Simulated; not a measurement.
# The substitutional impurity Br_P in BP (F-43m) at charge +2, part 2 of 2

Wanted: the geometry of Br_P at charge +2 in BP (F-43m), and the states that it brings. We take a cell of 54 host atoms with 1 P taken out and 1 Br put in.

Plane-wave PAW DFT, r2SCAN; relaxation and single points of a defect supercell at fixed charge in a uniform background.

So far: The structure; Relaxing the atoms, r2SCAN.

### Step 3. Single point on the relaxed structure

Level of this step: plane-wave PAW DFT, r2SCAN; single point of a charged defect supercell on the structure relaxed with r2SCAN; PAW set soft_1.

This run also reports how far each state near the gap is spread.

Input file qp2.point/input.yaml:

```yaml
crystal:
  checkpoint: "../qp2.relax.run"
  host: checkpoint
total_charge: 2
basis:
  ecutwfc: 500
  xc_grid: 2
hamiltonian:
  xc: r2scan
  pseudopotentials: { kind: paw, paw: { folder: soft_1 } }
kpoints:
  mp_grid: { grid: [2, 2, 2], shift: [0.5, 0.5, 0.5] }
scf:
  occupations: { method: fixed }
  max_iter: 100
output:
  forces: true
  eigenvalues: true
  charged_corrections:
    epsilon: 9.31
    static_epsilon: 9.42
    defect_position: [0.25, 0.583333, 0.583333]
  eigenstates: { localisation: true }
  populations: true
checkpoint:
  read: "../qp2.relax.run"
  write: "../qp2.point.run"
  compress: false
  write_wavefunctions: false
  write_every: 100000
```

Command:

```sh
dft run input.yaml --threads 4 --pin off --max-ram 7536MiB --backend cpu --events-out ev --progress --plain --runs-dir out
```

Numbers of over 12 decimals in the logs are rounded to 6 here.

Log:

```text
[...]
crystal.checkpoint: the structure is that of <dir>, a `relax` run, at its step 5: its result, under r2scan at a charge of 2 e; 54 atoms read, 0 with a starting moment; crystal.structure_sha256 for this input is
[...]
Crystal: 54 atoms, lattice volume = 630.129 Å³
Basis set: ecut = 500 eV, 16049 PW (Γ), exchange–correlation on 144×144×144 points (8 copies of the dense FFT grid, shifted against one another)
Bands: 162, of which v1, the nominal top of the filled ones, is band 108 counted from 1 (107 counted from 0)
Symmetry: 1 space group operations
[...]
k-points: 4 of 8 (time reversal used)
[...]
SCF iter   1: F=—  HF=-26799.586786 eV  |F-HF|=—  |Δ(HF+E_count)|=         —  Δρ=7.22e-7  dr2=4.50e-9  dr2_τ=1.26e-10  ethr=6.59e-12  ⟨swp⟩=3.0  Hψ=1515  notcnv=0
[...]
SCF iter   2: F=-26799.586786 eV  HF=-26799.586786 eV  |F-HF|=4.80e-10  |Δ(HF+E_count)|=  9.68e-10  Δρ=4.64e-7  dr2=1.59e-9  dr2_τ=4.25e-11  ethr=2.08e-12  ⟨swp⟩=2.0  Hψ=1096  notcnv=0
SCF 1 converged in 2 iterations: F = -26799.586786 eV  dr2 = 1.59e-9
[...]
SCF converged after 2 iterations
Free energy (F): -26799.586786 eV
[...]
Internal energy: -26799.586786 eV  (E = F + TS)
E sigma→0 (E₀):  -26799.586786 eV
Fermi energy:    9.026952 eV
[...]
--- Forces (eV/Å), atoms counted from 1 ---
  atom   1  B     -0.00110560    -0.00047209    -0.00084343
  atom   2  P      0.00511370    -0.00698831    -0.00124058
  [... 1 atom left out ...]
  atom   4  P     -0.00093443    -0.00025361    -0.00584873
  [... 3 atoms left out ...]
  atom   8  P     -0.00702041    -0.00412847    -0.00223732
  [... 1 atom left out ...]
  atom  10  Br    -0.00629218    -0.00084400    -0.00418203
  [... 3 atoms left out ...]
  atom  14  P     -0.00112338    -0.01011763     0.00831078
  [... 2 atoms left out ...]
  atom  17  B     -0.00051507     0.00066034     0.00100482
  [... 11 atoms left out ...]
  atom  29  B      0.00002498     0.00144197    -0.00078434
  [... 3 atoms left out ...]
  atom  33  B     -0.00018803     0.00020014     0.00025827
  [... 1 atom left out ...]
  atom  35  B     -0.00395929    -0.00258383    -0.00457999
  [... 10 atoms left out ...]
  atom  46  P     -0.00028570    -0.00837130    -0.00656617
  [... 5 atoms left out ...]
  atom  52  P      0.01048596    -0.01226730    -0.00136043
  [... 2 atoms left out ...]
  max |Σ_I F_I| component: 2.59e-3 eV/Å
--- Charged-cell corrections in eV (Makov–Payne, q = +2.000 e, ε = 9.310 of the electrons, 9.420 with the ions) ---
[...]
E_corr1          = +1.042146  (monopole, q²α_M/2εL)
  F Makov-Payne    = n/a  (the rows are of the electrons' constant alone; dft place-levels tells what screens the charge)
[...]
--- Band table (eV) ---
[...]
[... further k-points left out ...]
--- Löwdin populations: 54 sites ---
  site symbol       q [e]
     0      B      3.6155
     1      P      4.2720
  [... 1 atom left out ...]
     3      P      4.2735
  [... 3 atoms left out ...]
     7      P      4.2735
  [... 1 atom left out ...]
     9     Br      6.2473
  [... 3 atoms left out ...]
    13      P      4.2745
  [... 2 atoms left out ...]
    16      B      3.4493
  [... 11 atoms left out ...]
    28      B      3.4492
  [... 3 atoms left out ...]
    32      B      3.4492
  [... 1 atom left out ...]
    34      B      3.4505
  [... 10 atoms left out ...]
    45      P      4.2736
  [... 5 atoms left out ...]
    51      P      4.2745
  [... 2 atoms left out ...]
  spilling = 0.008096 (of n_electrons = 216.000000)
```

The job ended after 24 s (4 threads of Arm Neoverse V1, shared host; peak memory 2.6 GiB).

States next to the filling edge at the first k-point, on the run's own zero (eigenstates.tsv). The participation number counts the atoms that a state is spread over, of 54; bands count from 0.

```csv
spin,band,energy (eV),occupation,participation,largest share on,share
both,102,7.786,2.00,46.2,B25,0.03
both,103,8.095,2.00,51.4,B11,0.03
both,104,8.095,2.00,51.4,B39,0.03
both,105,8.272,2.00,48.6,B9,0.03
both,106,9.027,2.00,50.4,B9,0.03
both,107,9.027,2.00,50.4,B9,0.03
both,108,10.248,0.00,16.6,B17,0.12
both,109,10.986,0.00,30.8,B29,0.10
both,110,10.987,0.00,30.9,B17,0.09
both,111,11.034,0.00,23.2,B35,0.14
both,112,11.404,0.00,46.0,B29,0.05
```

Under r2SCAN at the first k-point of a 2×2×2 shifted mesh, the highest filled state is spread over 50 of 54 atoms, and the lowest empty one, 1.22 eV above it, is spread over 17 of 54 atoms.

Löwdin populations of the atoms near the centre, and their excess over far atoms of the same element, which can also hold differences between inequivalent host sites (the log counts sites from 0):

```csv
atom,distance from the centre (Å),electrons,excess
Br10,0.01,6.247,-
B17,2.19,3.449,-0.161
B33,2.19,3.449,-0.161
B29,2.20,3.449,-0.161
B35,2.21,3.451,-0.160
P46,3.24,4.274,0.004
P8,3.24,4.274,0.004
P52,3.24,4.275,0.005
```

From the caveats of place-levels on the r2SCAN run of this state at a 2×2×2 shifted mesh, each cut to its opening words:

- charge +2: it parts from the run at its places by a charge that spreads by about 1.9 Å along one vector (1.4 Å or more is wide), by its potential at epsilon 9.31, taken [...]
- charge +2: its alignment with the host at atomic sites is doubtful: the mean over the far sites moves by -0.1383 eV from their farther parts to their nearer, more than [...]

### Step 4. Summary of results

* charge: +2
* total moment: none, the run has no spin polarisation
* energy gained in the first finished relaxation of this state as set up: 2.97 eV, from the randomly displaced start
* largest displacement from the ideal sites: 0.24 Å
* neighbours of Br10: B 2.20, B 2.20, B 2.20, B 2.20, P 3.24, P 3.24, P 3.24, P 3.24, P 3.24, P 3.24, P 3.24, P 3.24, P 3.24, P 3.24 Å
* move of Br10 off its site: 0.01 Å
* highest filled state at the first k-point: spread over 50 of 54 atoms
* lowest empty state at the first k-point: 1.22 eV above it, spread over 17 of 54 atoms

What this shows: At charge +2 the cell relaxes by 2.97 eV from its start (a figure that depends in part on that start) in its first finished relaxation; after the last one (r2SCAN) atoms stand up to 0.24 Å from the ideal sites; at the first k-point the highest filled state is spread over 50 of 54 atoms and the lowest empty one lies 1.22 eV above it. place-levels (r2SCAN) holds charge +2 at 0 μB, and puts (+2/+1) at 0.48 eV above the valence top, with a gap of 1.41 eV. The energy fell by 2.969 eV from the randomly displaced start; against the sites as typed, B35 ends farthest off, by 0.24 Å, once the mean shift is taken out. Against a neutral run at the same places, place-levels reads the difference in charge as wide (1.89 Å where it is widest against the cell, wide from 1.36 Å); the carrier so read can be that of either run. Keep in mind: r2SCAN makes the gap too small and tends to spread out bound carriers.

[Logs are printed without paths, hosts, clocks, repeated set-up lines and the standing remarks that a program may print on its own settings, such as how far it seeks lower states.]

[Hosts, paths, dates, database ids (printed as entryN), source tags and the programs' standing remarks are cut or masked in the printed files.]

[A defect's name tells the site on which it was built; relaxed atoms can leave that site.]

[For some hosts the program warned that the k-mesh of the response run may be too coarse for force constants and the static dielectric constant; such warnings are not shown here.]
